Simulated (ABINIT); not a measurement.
# Pt (Fm-3m): electron-phonon coupling, part 2 of 5

Wanted: the coupling constant λ of Pt (Fm-3m) at ambient pressure.

ABINIT 10.8.3; DFT PBEsol, scalar-relativistic, plane waves, PseudoDojo norm-conserving pseudopotentials.

So far. Step 3 (Relaxation): The volume changes by -0.3 % in this run and stands -0.3 % from the first cell. Step 4 (Ground state): The cell stands at -0.81 GPa: the relaxation ran with a smoothed and higher cutoff, and the difference is a stress of the finite basis. The relaxed cell has a = 3.918 Å (conventional setting).

## (5) Zone-centre response

At q = 0 one unit cell holds all displacements. The response is solved for single atoms along the cell's directions, and symmetry skips those that follow from others. The crystal is treated as a metal, which screens a static field, so no field response is asked.

Contents of dfpt_gamma.abi:

```

# common to the responses
getwfk_filepath "gso_WFK"
kptopt 2
nqpt 1
qpt 0.0 0.0 0.0
asr 0
chneut 0

# displacements
rfphon 1
rfatpol 1 1
rfdir 1 1 1
tolvrs 1.0d-10
prtwf 0
prtpot 1

# basis, mesh and filling
ecut 38.0
ngkpt 12 12 12
nshiftk 1
shiftk 0.0 0.0 0.0
istwfk *1
occopt 7
tsmear 0.01
nband 15
nstep 100
diemac 1000000.0
prtebands 0
prtgsr 0

# cell and atoms
acell 5.235133448 5.235133448 5.235133448
rprim 
    0.0 0.7071067812 0.7071067812
    0.7071067812 0.0 0.7071067812
    0.7071067812 0.7071067812 0.0
ntypat 1
znucl 78
natom 1
typat 1
xred 
    0.0 0.0 0.0
pp_dirpath "./pseudo"
pseudos "Pt.upf"
```

Command:

```
> OMP_NUM_THREADS=1 mpirun -n 8 abinit dfpt_gamma.abi > dfpt_gamma.log
```

Numbers of over 12 decimals in the logs are rounded to 6 here.

dfpt_gamma.abo, the main output file:

```text
[banners, grids, parts of the stress and lines that vanish by symmetry left out]
- input  file    -> dfpt_gamma.abi
- output file    -> dfpt_gamma.abo
- root for input  files -> dfpt_gammai
- root for output files -> dfpt_gammao

 Symmetries : space group Fm -3 m (#225); Bravais cF (face-center cubic)
================================================================================
 Values of the parameters that define the memory need of the present run (RF).
     intxc =       0      iscf =       7    lmnmax =       8     lnmax =       8
     mgfft =      30  mpssoang =       4    mqgrid =    3001     natom =       1
  nloc_mem =       1    nspden =       1   nspinor =       1    nsppol =       1
      nsym =      48    n1xccc =    2501    ntypat =       1    occopt =       7
   xclevel =       2
-    mband =          15        mffmem =           1         mkmem =         109
-   mkqmem =         109        mk1mem =         109           mpw =        1158
      nfft =       27000          nkpt =         868
- my_mband =          15
================================================================================
================================================================================

--------------------------------------------------------------------------------
------------- Echo of variables that govern the present computation ------------
--------------------------------------------------------------------------------
-
- outvars: echo of selected default values
-   iomode0 =  0 , fftalg0 =312 , wfoptalg0 =  0
-
- outvars: echo of global parameters not present in the input file
-  max_nthreads =    1
-
 -outvars: echo values of preprocessed input variables --------
            acell      5.2351334480E+00  5.2351334480E+00  5.2351334480E+00 Bohr
              amu      1.95080000E+02
              asr           0
           chneut           0
             ecut      3.80000000E+01 Hartree
-          fftalg         312
           istwfk        1    0    0    0    0    0    1    0    0    0
                         0    0    0    0    0    0    0    0    0    0
                         0    0    0    0    0    0    0    0    0    0
                         0    0    0    0    0    0    0    0    0    0
                         0    0    0    0    0    0    0    0    0    0
                       outvar_i_n : Printing only first  50 k-points.
              ixc     -116133
              kpt      0.00000000E+00  0.00000000E+00  0.00000000E+00
                       8.33333333E-02  0.00000000E+00  0.00000000E+00
                       1.66666667E-01  0.00000000E+00  0.00000000E+00
                       2.50000000E-01  0.00000000E+00  0.00000000E+00
                       [...]
                       outvar_i_n : Printing only first  50 k-points.
           kptopt           2
         kptrlatt       12    0    0      0   12    0      0    0   12
          kptrlen      6.28216014E+01
P           mkmem         109
P          mkqmem         109
P          mk1mem         109
            natom           1
            nband          15
           nbdbuf           2
            ngfft          30      30      30
             nkpt         868
             nqpt           1
            nstep         100
             nsym          48
           ntypat           1
              occ      2.000000  2.000000  2.000000  2.000000  2.000000  2.000000
                       2.000000  2.000000  2.000000  0.000000  0.000000  0.000000
                       0.000000  0.000000  0.000000
                       2.000000  2.000000  2.000000  2.000000  2.000000  2.000000
                       [...]
                       prtocc : prtvol=0, do not print more k-points.
           occopt           7
        optdriver           1
        prtebands           0
           prtgsr           0
           prtpot           1
            prtwf           0
           rfphon           1
            rprim      0.0000000000E+00  7.0710678120E-01  7.0710678120E-01
                       7.0710678120E-01  0.0000000000E+00  7.0710678120E-01
                       7.0710678120E-01  7.0710678120E-01  0.0000000000E+00
          spgroup         225
           symrel      1  0  0   0  1  0   0  0  1      -1  0  0   0 -1  0   0  0 -1
                       0 -1  1   0 -1  0   1 -1  0       0  1 -1   0  1  0  -1  1  0
                      -1  0  0  -1  0  1  -1  1  0       1  0  0   1  0 -1   1 -1  0
                       0  1 -1   1  0 -1   0  0 -1       0 -1  1  -1  0  1   0  0  1
                       [...]
           tolvrs      1.00000000E-10
            typat      1
              wtk        0.00058    0.00116    0.00116    0.00116    0.00116    0.00116
                         0.00058    0.00116    0.00116    0.00116    0.00116    0.00116
                         0.00116    0.00116    0.00116    0.00116    0.00116    0.00116
                         0.00116    0.00116    0.00116    0.00116    0.00116    0.00116
                       [...]
                       outvars : Printing only first  50 k-points.
            znucl       78.00000

================================================================================

 chkinp: Checking input parameters for consistency.

================================================================================
== DATASET  1 ==================================================================
-   mpi_nproc: 8, omp_nthreads: 1 (-1 if OMP is not activated)

--- !DatasetInfo
iteration_state: {dtset: 1, }
dimensions: {natom: 1, nkpt: 868, mband: 15, nsppol: 1, nspinor: 1, nspden: 1, mpw: 1158, }
cutoff_energies: {ecut:  38.0, pawecutdg:  -1.0, }
electrons: {nelect:   1.80000000E+01, charge:   0.00000000E+00, occopt:   7.00000000E+00, tsmear:   1.00000000E-02, }
meta: {optdriver: 1, rfphon: 1, }
...

 mkfilename: getwfk from: gso_WFK

 Real(R)+Recip(G) space primitive vectors, cartesian coordinates (Bohr,Bohr^-1):
 R(1)=  0.0000000  3.7017984  3.7017984  G(1)= -0.1350695  0.1350695  0.1350695
 R(2)=  3.7017984  0.0000000  3.7017984  G(2)=  0.1350695 -0.1350695  0.1350695
 R(3)=  3.7017984  3.7017984  0.0000000  G(3)=  0.1350695  0.1350695 -0.1350695
 Unit cell volume ucvol=  1.0145379E+02 bohr^3
 Angles (23,13,12)=  6.00000000E+01  6.00000000E+01  6.00000000E+01 degrees
 setup1 : take into account q-point for computing boxcut.

 getcut: wavevector=  0.0000  0.0000  0.0000  ngfft=  30  30  30
         ecut(hartree)=     38.000   => boxcut(ratio)=   2.06737

--- Pseudopotential description ------------------------------------------------
- pspini: atom type   1  psp file is ./pseudo/Pt.upf

   4.77716969E+02                                ecore*ucvol(ha*bohr**3)
--------------------------------------------------------------------------------

 ==>  initialize data related to q vector <==

 The list of irreducible perturbations for this q vector is:
    1)    idir= 1    ipert=   1

================================================================================

 The perturbation idir=   2  ipert=   1 is
 symmetric of a previously calculated perturbation.
 So, its SCF calculation is not needed.

 The perturbation idir=   3  ipert=   1 is
 symmetric of a previously calculated perturbation.
 So, its SCF calculation is not needed.

--------------------------------------------------------------------------------
 Perturbation wavevector (in red.coord.)   0.000000  0.000000  0.000000
 Perturbation : displacement of atom   1   along direction   1
 Found     4 symmetries that leave the perturbation invariant.
 symkpt : the number of k-points, thanks to the symmetries,
 is reduced to   280 .

--------------------------------------------------------------------------------

--------------------------------------------------------------------------------

 dfpt_looppert : total number of electrons, from k and k+q
  fully or partially occupied states are    1.800000E+01 and    1.800000E+01.
 Initialisation of the first-order wave-functions :
  ireadwf=   0

--- !BeginCycle
iteration_state: {dtset: 1, }
solver: {iscf: 7, nstep: 100, nline: 4, wfoptalg: 0, }
tolerances: {tolvrs: 1.00E-10, }
...

     iter   2DEtotal(Ha)        deltaE(Ha) residm    vres2
-ETOT  1  0.846208     -3.250E+03 1.179E+01 5.841E+02
 ETOT  2  8.51986405973548E-03 -8.377E-01 3.654E-01 2.040E+01
 ETOT  3 -3.90786104844665E-04 -8.911E-03 1.577E-03 5.791E-01
 ETOT  4 -6.38307171584529E-04 -2.475E-04 4.034E-04 1.664E-03
 ETOT  5 -6.39181926771926E-04 -8.748E-07 1.892E-05 7.703E-06
 ETOT  6 -6.39183340126692E-04 -1.413E-09 7.002E-06 1.554E-06
 ETOT  7 -6.39183977227731E-04 -6.371E-10 3.406E-07 1.369E-07
 ETOT  8 -6.39184051351549E-04 -7.412E-11 1.300E-07 7.066E-11

 At SCF step    8       vres2   =  7.07E-11 < tolvrs=  1.00E-10 =>converged.
================================================================================

 ----iterations are completed or convergence reached----

 Mean square residual over all n,k,spin=   36.047E-12; max=  12.999E-08

 Thirteen components of 2nd-order total energy (hartree) are
 1,2,3: 0th-order hamiltonian combined with 1st-order wavefunctions
     kin0=   2.70991622E+03 eigvalue=   5.16300379E+01  local=  -1.59309830E+03
 4,5,6: 1st-order hamiltonian combined with 1st and 0th-order wfs
 loc psp =  -4.22455882E+03  Hartree=   9.65171188E+02     xc=  -1.69846482E+02
 note that "loc psp" includes a xc core correction that could be resolved
 7,8,9: eventually, occupation + non-local contributions
    edocc=   2.86838020E+02     enl0=   1.00003248E+03   enl1=  -2.27672749E+03
 1-9 gives the relaxation energy (to be shifted if some occ is /=2.0)
   erelax=  -3.25064316E+03
 10,11,12 Non-relaxation  contributions : frozen-wavefunctions and Ewald
 fr.local=   2.09009412E+03 fr.nonlo=   1.13836188E+03  Ewald=   0.00000000E+00
 13,14 Frozen wf xc core corrections (1) and (2)
 frxc 1  =  -2.84803677E+02  frxc 2 =   3.06990194E+02
 Resulting in :
 2DEtotal=   -0.6391840509E-03 Ha. Also 2DEtotal=   -0.173930840912E-01 eV
    (2DErelax=   -3.2506431555E+03 Ha. 2DEnonrelax=    3.2506425163E+03 Ha)
    (  non-var. 2DEtotal :   -6.3998320297E-04 Ha)

================================================================================

 ---- first-order wavefunction calculations are completed ----

 ==> Compute Derivative Database <==

  2nd-order matrix (non-cartesian coordinates, masses not included,
   asr not included )
     j1       j2             matrix element
  dir pert dir pert     real part     imaginary part

   1    1   1    1        -0.0006399832         0.0000000000
   1    1   2    1        -0.0003199916         0.0000000000
   1    1   3    1        -0.0003199916         0.0000000000
   1    1   2    3         0.0000000000         0.0000000000
   1    1   3    3         0.0000000000         0.0000000000

   2    1   1    1        -0.0003199916         0.0000000000
   2    1   2    1        -0.0006399832         0.0000000000
   2    1   3    1        -0.0003199916         0.0000000000
   2    1   1    3         0.0000000000         0.0000000000
   2    1   3    3         0.0000000000         0.0000000000

   3    1   1    1        -0.0003199916         0.0000000000
   3    1   2    1        -0.0003199916         0.0000000000
   3    1   3    1        -0.0006399832         0.0000000000
   3    1   1    3         0.0000000000         0.0000000000
   3    1   2    3         0.0000000000         0.0000000000

   1    3   2    1         0.0000000000         0.0000000000
   1    3   3    1         0.0000000000         0.0000000000

   2    3   1    1         0.0000000000         0.0000000000
   2    3   3    1         0.0000000000         0.0000000000

   3    3   1    1         0.0000000000         0.0000000000
   3    3   2    1         0.0000000000         0.0000000000

  Dynamical matrix, in cartesian coordinates,
   if specified in the inputs, asr has been imposed
     j1       j2             matrix element
  dir pert dir pert     real part    imaginary part

   1    1   1    1        -0.0000233514         0.0000000000
   1    1   2    1        -0.0000000000         0.0000000000
   1    1   3    1        -0.0000000000         0.0000000000

   2    1   1    1        -0.0000000000         0.0000000000
   2    1   2    1        -0.0000233514         0.0000000000
   2    1   3    1        -0.0000000000         0.0000000000

   3    1   1    1        -0.0000000000         0.0000000000
   3    1   2    1        -0.0000000000         0.0000000000
   3    1   3    1        -0.0000233514         0.0000000000

  Phonon wavevector (reduced coordinates) :  0.00000  0.00000  0.00000
 Phonon energies in Hartree :
  -8.103453E-06 -8.103453E-06 -8.103453E-06
 Phonon frequencies in cm-1    :
- -1.778502E+00 -1.778502E+00 -1.778502E+00

== END DATASET(S) ==============================================================
================================================================================

 -outvars: echo values of variables after computation
            acell      5.2351334480E+00  5.2351334480E+00  5.2351334480E+00 Bohr
           etotal     -6.3918405135E-04
            fcart      0.0000000000E+00  0.0000000000E+00  0.0000000000E+00
           strten      0.0000000000E+00  0.0000000000E+00  0.0000000000E+00
================================================================================
```

The job ended after 22 s (8 MPI ranks of Arm Neoverse V1, shared host).

With one atom there are acoustic modes alone, which should vanish; they come out at 1.78 cm⁻¹ in size, the error that the sum rule removes later.

## (6) Phonons on a q mesh

Linear response treats each wavevector of the 4×4×4 mesh in the unit cell; the first-order potentials are kept for the electron-phonon matrix elements.

Contents of dfpt_q.abi:

```
ndtset 7

# wavevectors
qpt1 0.25 0.0 0.0
qpt2 0.5 0.0 0.0
qpt3 0.25 0.25 0.0
qpt4 0.5 0.25 0.0
qpt5 -0.25 0.25 0.0
qpt6 0.5 0.5 0.0
qpt7 -0.25 0.5 0.25

# displacements
getwfk_filepath "gso_WFK"
getwfq_filepath "gso_WFK"
kptopt 3
nqpt 1
rfphon 1
rfatpol 1 1
rfdir 1 1 1
tolvrs 1.0d-10
prtwf 0
prtpot 1

# basis, mesh and filling
ecut 38.0
ngkpt 12 12 12
nshiftk 1
shiftk 0.0 0.0 0.0
istwfk *1
occopt 7
tsmear 0.01
nband 15
nstep 100
diemac 1000000.0
prtebands 0
prtgsr 0

# cell and atoms
acell 5.235133448 5.235133448 5.235133448
rprim 
    0.0 0.7071067812 0.7071067812
    0.7071067812 0.0 0.7071067812
    0.7071067812 0.7071067812 0.0
ntypat 1
znucl 78
natom 1
typat 1
xred 
    0.0 0.0 0.0
pp_dirpath "./pseudo"
pseudos "Pt.upf"
```

Command:

```
> OMP_NUM_THREADS=1 mpirun -n 8 abinit dfpt_q.abi > dfpt_q.log
```

dfpt_q.abo, the main output file:

```text
[banners, grids, parts of the stress and lines that vanish by symmetry left out]
- input  file    -> dfpt_q.abi
- output file    -> dfpt_q.abo
- root for input  files -> dfpt_qi
[...]
DATASET    1 : space group Fm -3 m (#225); Bravais cF (face-center cubic)
[...]
nfft =       27000          nkpt =        1728
[...]
DATASET    2 : space group Fm -3 m (#225); Bravais cF (face-center cubic)
[...]
nfft =       27000          nkpt =        1728
[...]
DATASET    3 : space group Fm -3 m (#225); Bravais cF (face-center cubic)
[...]
nfft =       27000          nkpt =        1728
[...]
DATASET    4 : space group Fm -3 m (#225); Bravais cF (face-center cubic)
[...]
nfft =       27000          nkpt =        1728
[...]
DATASET    5 : space group Fm -3 m (#225); Bravais cF (face-center cubic)
[...]
nfft =       27000          nkpt =        1728
[...]
DATASET    6 : space group Fm -3 m (#225); Bravais cF (face-center cubic)
[...]
nfft =       27000          nkpt =        1728
[...]
DATASET    7 : space group Fm -3 m (#225); Bravais cF (face-center cubic)
[...]
nfft =       27000          nkpt =        1728
[...]
== DATASET  1 ==================================================================
[...]
cutoff_energies: {ecut:  38.0, pawecutdg:  -1.0, }
[...]
Perturbation : displacement of atom   1   along direction   1
[...]
-ETOT  1   5.242804     -3.953E+03 1.403E+01 4.335E+04
 ETOT  2   36.853141555028      3.161E+01 9.355E-02 7.310E+05
 ETOT  3   3.819073     -3.303E+01 6.401E-03 2.285E+04
 ETOT  4   2.698045     -1.121E+00 1.383E-04 2.308E+00
 ETOT  5   2.697721     -3.244E-04 4.815E-06 9.719E-01
[...]
At SCF step   13       vres2   =  1.94E-13 < tolvrs=  1.00E-10 =>converged.
[...]
Perturbation : displacement of atom   1   along direction   2
[...]
-ETOT  1   1.468045     -3.274E+03 1.308E+01 5.591E+02
[...]
At SCF step   12       vres2   =  5.13E-13 < tolvrs=  1.00E-10 =>converged.
[...]
Phonon wavevector (reduced coordinates) :  0.25000  0.00000  0.00000
 Phonon energies in Hartree :
[...]
Phonon frequencies in cm-1    :
-  5.553019E+01  5.553019E+01  1.358876E+02
[...]
== DATASET  2 ==================================================================
[...]
cutoff_energies: {ecut:  38.0, pawecutdg:  -1.0, }
[...]
- 78.00000  18.00000  180301                  znucl, zion, pspdat
[...]
Perturbation : displacement of atom   1   along direction   1
[...]
-ETOT  1   4.480634     -3.578E+03 1.322E+01 2.763E+02
[...]
At SCF step   12       vres2   =  1.87E-13 < tolvrs=  1.00E-10 =>converged.
[...]
Perturbation : displacement of atom   1   along direction   2
[...]
-ETOT  1   5.613511     -3.681E+03 1.485E+01 1.722E+02
[...]
ETOT  8   4.894770     -2.424E-10 1.199E-11 1.523E-08
 ETOT  9   4.894770     -1.455E-11 1.942E-13 4.195E-11
 At SCF step    9       vres2   =  4.20E-11 < tolvrs=  1.00E-10 =>converged.
[...]
Phonon wavevector (reduced coordinates) : -0.25000  0.50000  0.25000
 Phonon energies in Hartree :
[...]
Phonon frequencies in cm-1    :
-  1.123429E+02  1.555356E+02  1.555356E+02
[...]
fcart7     0.0000000000E+00  0.0000000000E+00  0.0000000000E+00
       
================================================================================
```

Wall time 29 min (8 MPI ranks).

Read from the output:

- lowest mode on the q mesh (acoustic ones at the zone centre apart): 55.53 cm⁻¹

Frequencies (cm⁻¹) before the sum rule at the irreducible wavevectors but Γ, which is solved apart; negative means imaginary. Frequencies by wavevector:

```tsv
q (fractions)	star	mode 1	mode 2	mode 3
0.25 0 0	8	55.53	55.53	135.9
0.5 0 0	4	93.5	93.5	197.2
0.25 0.25 0	6	80.55	80.55	139.8
0.5 0.25 0	24	109.2	117.3	179.2
-0.25 0.25 0	12	78.45	116.3	168.5
0.5 0.5 0	3	129.2	129.2	191.6
-0.25 0.5 0.25	6	112.3	155.5	155.5
```

[end of part 2 of 5]

[Host names and launcher messages were left out of these logs when they were recorded.]

[Logs are printed without paths, hosts, clocks, repeated set-up lines and the standing remarks that a program may print on its own settings, such as how far it seeks lower states.]

[Hosts, paths, dates, database ids (printed as entryN), source tags and the programs' standing remarks are cut or masked in the printed files.]
